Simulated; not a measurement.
# GaN (F-43m): Sb_Ga, q = +1, part 2 of 2

Wanted: the geometry of Sb_Ga at charge +1 in GaN (F-43m), and the states that it brings. We take a cell of 54 host atoms with 1 Ga taken out and 1 Sb put in.

Plane-wave PAW DFT, r2SCAN; relaxation and single points of a defect supercell at fixed charge in a uniform background.

So far: Set-up; Geometry, r2SCAN.

## Step 3: Levels and charges at this geometry

Level of this step: plane-wave PAW DFT, r2SCAN; single point of a charged defect supercell on the structure relaxed with r2SCAN; PAW set soft_1.

This run also reports how far each state near the gap is spread, and the spin density at the nuclei.

The input, qp1_M1.point/input.yaml:

```yaml
crystal:
  checkpoint: "../qp1_M1.relax.run"
  host: checkpoint
total_charge: 1
basis:
  ecutwfc: 500
  xc_grid: 2
hamiltonian:
  xc: r2scan
  pseudopotentials: { kind: paw, paw: { folder: soft_1 } }
kpoints:
  mp_grid: { grid: [2, 2, 2], shift: [0.5, 0.5, 0.5] }
magnetization:
  spin_polarized: true
  initial_magnetization: 1
  spin_locking: { lock_magnetization: hard }
scf:
  occupations: { method: fixed }
  max_iter: 100
output:
  forces: true
  eigenvalues: true
  charged_corrections:
    epsilon: 6.0
    static_epsilon: 10.56
    defect_position: [0.333333, 0.666667, 0.666667]
  eigenstates: { localisation: true }
  populations: true
  efg: {}
checkpoint:
  read: "../qp1_M1.relax.run"
  write: "../qp1_M1.point.run"
  compress: false
  write_wavefunctions: false
  write_every: 100000
```

Launch:

```console
dft run input.yaml --threads 4 --pin off --max-ram 15073MiB --backend cpu --events-out ev --progress --plain --runs-dir out
```

Numbers of over 12 decimals in the logs are rounded to 6 here.

The log of the run:

```text
[...]
crystal.checkpoint: the structure is that of <dir>, a `relax` run, at its step 4: its result, under r2scan at a charge of 1 e; 54 atoms read, 0 with a starting moment; crystal.structure_sha256 for this input is
Sb: output.efg is read without spin–orbit coupling, which moves field gradients at and beside such atoms by some per cent and up to a factor of two; PAW files take it under magnetization.noncollinear and magnetization.spin_orbit
[...]
Crystal: 54 atoms, lattice volume = 614.353 Å³
Basis set: ecut = 500 eV, 15593 PW (Γ), exchange–correlation on 144×144×144 points (8 copies of the dense FFT grid, shifted against one another)
Bands: 298, of which v1, the nominal top of the filled ones, is band 244 counted from 1 (243 counted from 0)
Symmetry: 1 space group operations
[...]
k-points: 4 of 8 (time reversal used)
[...]
Stability of the state it starts from, as read at its close in the collinear treatment: not read, because the mixer in use, unlike msr1, does not test its closes by its own steps (another_mixer); its run was given moments
Starting moments: Σ|m| = 1 μB on 54 of 54 sites; this step starts from the density that it was given
[...]
SCF iter   1: F=—  HF=-115478.104953 eV  |F-HF|=—  |Δ(HF+E_count)|=         —  Δρ=8.90e-7 (↑8.57e-7 ↓8.90e-7)  dr2=1.23e-8  dr2_τ=8.07e-11  dr2_m=1.62e-11  M=1.000 μB ∫|m|=1.155 μB  β_m=1.20  ethr=7.99e-12  ⟨swp⟩=3.4  Hψ=5879  notcnv=0
[...]
SCF iter   2: F=-115478.104953 eV  HF=-115478.104953 eV  |F-HF|=5.14e-9  |Δ(HF+E_count)|=   4.53e-9  Δρ=6.81e-7 (↑6.70e-7 ↓6.81e-7)  dr2=7.84e-9  dr2_τ=4.72e-11  dr2_m=2.71e-12  M=1.000 μB ∫|m|=1.155 μB  ethr=2.52e-12  ⟨swp⟩=2.5  Hψ=4368  notcnv=0
SCF 1 converged in 2 iterations: F = -115478.104953 eV  dr2 = 7.84e-9
[...]
this state was not tested for a lower state beside it, because the mixer in use, unlike msr1, does not test its closes by its own steps (another_mixer; see scf.mixing.algorithm and scf.lower_state_search)
SCF converged after 2 iterations
Magnetization: 1.0000 μB (244.0000 up, 243.0000 down)
Absolute magnetization: 1.1331 μB (∫|ρ↑−ρ↓|, with the PAW one-centre terms)
[...]
Per-site moments (μB) at R_I (Å): [(8.21789397348513e-6, 0.802019), (0.0012607, 0.801322), (8.319174722568629e-6, 0.801989), [... 51 left out ...]
Free energy (F): -115478.104953 eV
[...]
Internal energy: -115478.104953 eV  (E = F + TS)
E sigma→0 (E₀):  -115478.104953 eV
Fermi energy:    12.127751 (↑ 12.127751, ↓ 9.635414) eV
[...]
--- Forces (eV/Å), atoms counted from 1 ---
  atom   1  Ga     0.00129350     0.00158930     0.00049182
  atom   2  N      0.00018946     0.00010828     0.00133695
  [... 2 atoms left out ...]
  atom   5  Ga    -0.00185760    -0.00229583     0.00043229
  [... 7 atoms left out ...]
  atom  13  Ga     0.00008859     0.00028343    -0.00335835
  [... 3 atoms left out ...]
  atom  17  Ga     0.00170343     0.00081189    -0.00019457
  atom  18  N     -0.00080279    -0.00450993    -0.00151740
  [... 6 atoms left out ...]
  atom  25  Ga     0.00299249    -0.00112492     0.00047881
  [... 4 atoms left out ...]
  atom  30  N      0.00312891    -0.00252945     0.00420099
  atom  31  Ga    -0.00176034     0.00199504     0.00020219
  [... 2 atoms left out ...]
  atom  34  N      0.00047695     0.00142359    -0.00144060
  atom  35  Sb    -0.00340929     0.00064009    -0.00173630
  atom  36  N     -0.00007370     0.00367301     0.00346298
  [... 18 atoms left out ...]
  max |Σ_I F_I| component: 3.51e-3 eV/Å
--- PAW observables at the nuclei: V_zz in 10²¹ V/m², potentials from the cell's mean, atoms counted from 1 ---
  [... 8 lines on atoms farther from the defect left out ...]
  atom   5  Ga V_zz =    +3.197389   η = 0.4741   by run symmetry: allowed
            electrostatic potential = -4135.552689 V   contact ρ = 191345.263681 e/Å³   contact ρ_s (e/Å³): all electrons +0.119496, valence +0.117934
  [... 14 lines on atoms farther from the defect left out ...]
  atom  13  Ga V_zz =    +3.192404   η = 0.4674   by run symmetry: allowed
[...]
atom  17  Ga V_zz =    +3.217912   η = 0.4683   by run symmetry: allowed
[...]
atom  18  N  V_zz =    +1.691683   η = 0.0255   by run symmetry: allowed
[...]
atom  25  Ga V_zz =    +3.138441   η = 0.5068   by run symmetry: allowed
[...]
atom  30  N  V_zz =    +1.623142   η = 0.0250   by run symmetry: allowed
[...]
atom  31  Ga V_zz =    +3.099110   η = 0.5042   by run symmetry: allowed
[...]
atom  34  N  V_zz =    +1.646500   η = 0.0246   by run symmetry: allowed
[...]
atom  35  Sb V_zz =    +0.051818   η = 0.3372   by run symmetry: allowed
[...]
atom  36  N  V_zz =    +1.624660   η = 0.0031   by run symmetry: allowed
[...]
--- Charged-cell corrections in eV (Makov–Payne, q = +1.000 e, ε = 6.000 of the electrons, 10.560 with the ions) ---
[...]
E_corr1          = +0.407697  (monopole, q²α_M/2εL)
  F Makov-Payne    = n/a  (the rows are of the electrons' constant alone; dft place-levels tells what screens the charge)
[...]
--- Band table (eV; the first three rows and the last of 8) ---
[...]
[... further k-points left out ...]
--- Löwdin populations: 54 sites ---
  site symbol       q [e]    m [muB]
     0     Ga     12.1505     0.0003
     1      N      5.7975     0.0015
  [... 2 atoms left out ...]
     4     Ga     12.1708     0.0042
  [... 7 atoms left out ...]
    12     Ga     12.1709     0.0042
  [... 3 atoms left out ...]
    16     Ga     12.1705     0.0038
    17      N      5.8234     0.1548
  [... 6 atoms left out ...]
    24     Ga     12.1712     0.0042
  [... 4 atoms left out ...]
    29      N      5.8234     0.1634
    30     Ga     12.1712     0.0037
  [... 2 atoms left out ...]
    33      N      5.8234     0.1604
    34     Sb     13.3238     0.1549
    35      N      5.8233     0.1708
  [... 18 atoms left out ...]
  spilling = 0.001756 (of n_electrons = 487.000000)
```

Run time: 1.8 min. Hardware: 4 threads of Arm Neoverse V2, shared host; peak memory 4.8 GiB.

From eigenstates.tsv, first k-point; energies on the run's zero. The participation number counts the atoms that a state is spread over, of 54; bands count from 0.

```csv
spin,band,energy (eV),occupation,participation,largest share on,share
down,237,8.920,1.00,29.4,N38,0.07
down,238,8.936,1.00,30.7,N48,0.05
down,239,9.165,1.00,36.2,N20,0.04
down,240,9.165,1.00,36.2,N50,0.04
down,241,9.635,1.00,33.7,N2,0.05
down,242,9.635,1.00,33.7,N44,0.05
down,243,12.189,0.00,24.4,Sb35,0.11
down,244,13.314,0.00,22.4,Sb35,0.13
down,245,13.922,0.00,23.2,Sb35,0.14
down,246,13.967,0.00,20.8,Sb35,0.16
down,247,13.976,0.00,21.1,Sb35,0.16
up,238,8.920,1.00,30.2,N26,0.05
up,239,9.141,1.00,35.5,N38,0.04
up,240,9.141,1.00,35.4,N38,0.04
up,241,9.612,1.00,32.5,N2,0.05
up,242,9.612,1.00,32.5,N44,0.05
up,243,11.689,1.00,11.9,Sb35,0.18
up,244,13.036,0.00,40.0,Sb35,0.07
up,245,13.695,0.00,16.5,Sb35,0.19
up,246,13.723,0.00,14.3,Sb35,0.21
up,247,13.739,0.00,14.4,Sb35,0.21
up,248,14.434,0.00,52.0,Ga9,0.03
```

Under r2SCAN at the first k-point of a 2×2×2 shifted mesh, the highest filled state is spin up, spread over 12 of 54 atoms, and the lowest empty one, 0.50 eV above it, is spin down, spread over 24 of 54 atoms.

Valence electrons by atom (Löwdin), nearest atoms first, with the excess over far atoms of the same element, which can also hold differences between inequivalent host sites (the log counts sites from 0):

```csv
atom,distance from the centre (Å),electrons,excess
Sb35,0.01,13.324,-
N18,2.07,5.823,0.025
N34,2.08,5.823,0.025
N30,2.08,5.823,0.025
N36,2.09,5.823,0.025
Ga13,3.23,12.171,0.021
Ga17,3.23,12.170,0.020
Ga5,3.23,12.171,0.020
```

The largest moments in the atoms' spheres: N36 0.15, N30 0.14, N34 0.14, N18 0.13, Sb35 0.08, N24 0.01 μB.

Isotropic hyperfine couplings from the contact spin densities (Fermi contact term with core polarisation, no dipolar part), the largest:

```csv
atom,isotope,distance from the centre (Å),contact spin density (e/Å³),A (MHz)
Sb35,121Sb,0.01,55.0,8782.3
N36,14N,2.09,1.69,81.1
N30,14N,2.08,1.65,79.0
N34,14N,2.08,1.63,78.1
N18,14N,2.07,1.59,76.4
Ga5,69Ga,3.23,0.119,19.1
Ga21,69Ga,3.23,0.119,19.0
Ga13,69Ga,3.23,0.116,18.4
Ga25,69Ga,3.23,0.115,18.3
Ga51,69Ga,3.23,0.108,17.2
```

From the caveats of place-levels on the r2SCAN run of this state at a 2×2×2 shifted mesh, each cut to its opening words:

- charge +1 (1 μB): it parts from the run at its places by a charge that spreads by about 1.5 Å along one vector (1.3 Å or more is wide), by its potential at epsilon 6, taken for [...]
- charge +1 (1 μB): flagged: stability check not made

## Step 4: Outcome

```json
{"charge": "+1", "total moment": "1.00 μB, locked in the input", "energy gained in the first finished relaxation of this state as set up": "2.23 eV, from the randomly displaced start", "largest displacement from the ideal sites": "0.14 Å", "neighbours of Sb35": "N 2.08, N 2.08, N 2.08, N 2.08, Ga 3.23, Ga 3.23, Ga 3.23, Ga 3.23, Ga 3.23, Ga 3.23, Ga 3.23, Ga 3.23, Ga 3.23, Ga 3.24 Å", "move of Sb35 off its site": "0.01 Å", "highest filled state at the first k-point": "spin up, spread over 12 of 54 atoms", "lowest empty state at the first k-point": "0.50 eV above it, spin down, spread over 24 of 54 atoms", "largest moment in an atom's sphere": "0.15 μB on N36; 3 others come within a tenth of that"}
```

What this shows: At charge +1 the cell relaxes by 2.23 eV from its start (a figure that depends in part on that start) in its first finished relaxation; after the last one (r2SCAN) atoms stand up to 0.14 Å from the ideal sites; at the first k-point the highest filled state is spread over 12 of 54 atoms and the lowest empty one lies 0.50 eV above it. place-levels (r2SCAN) holds charge +1 at 1 μB, and puts (+2/+1) at 1.95 eV and (+1/0) at 2.38 eV above the valence top, with a gap of 2.17 eV. The energy fell by 2.229 eV from the randomly displaced start; against the sites as typed, N36 ends farthest off, by 0.14 Å, once the mean shift is taken out. Against a neutral run at the same places, place-levels reads the difference in charge as wide (1.47 Å where it is widest against the cell, wide from 1.35 Å); the carrier so read can be that of either run. Keep in mind: r2SCAN makes the gap too small and tends to spread out bound carriers; spin–orbit coupling, which can matter with heavy atoms, is left out.

[Logs are printed without paths, hosts, clocks, repeated set-up lines and the standing remarks that a program may print on its own settings, such as how far it seeks lower states.]

[Hosts, paths, dates, database ids (printed as entryN), source tags and the programs' standing remarks are cut or masked in the printed files.]

[A defect's name tells the site on which it was built; relaxed atoms can leave that site.]

[For some hosts the program warned that the k-mesh of the response run may be too coarse for force constants and the static dielectric constant; such warnings are not shown here.]
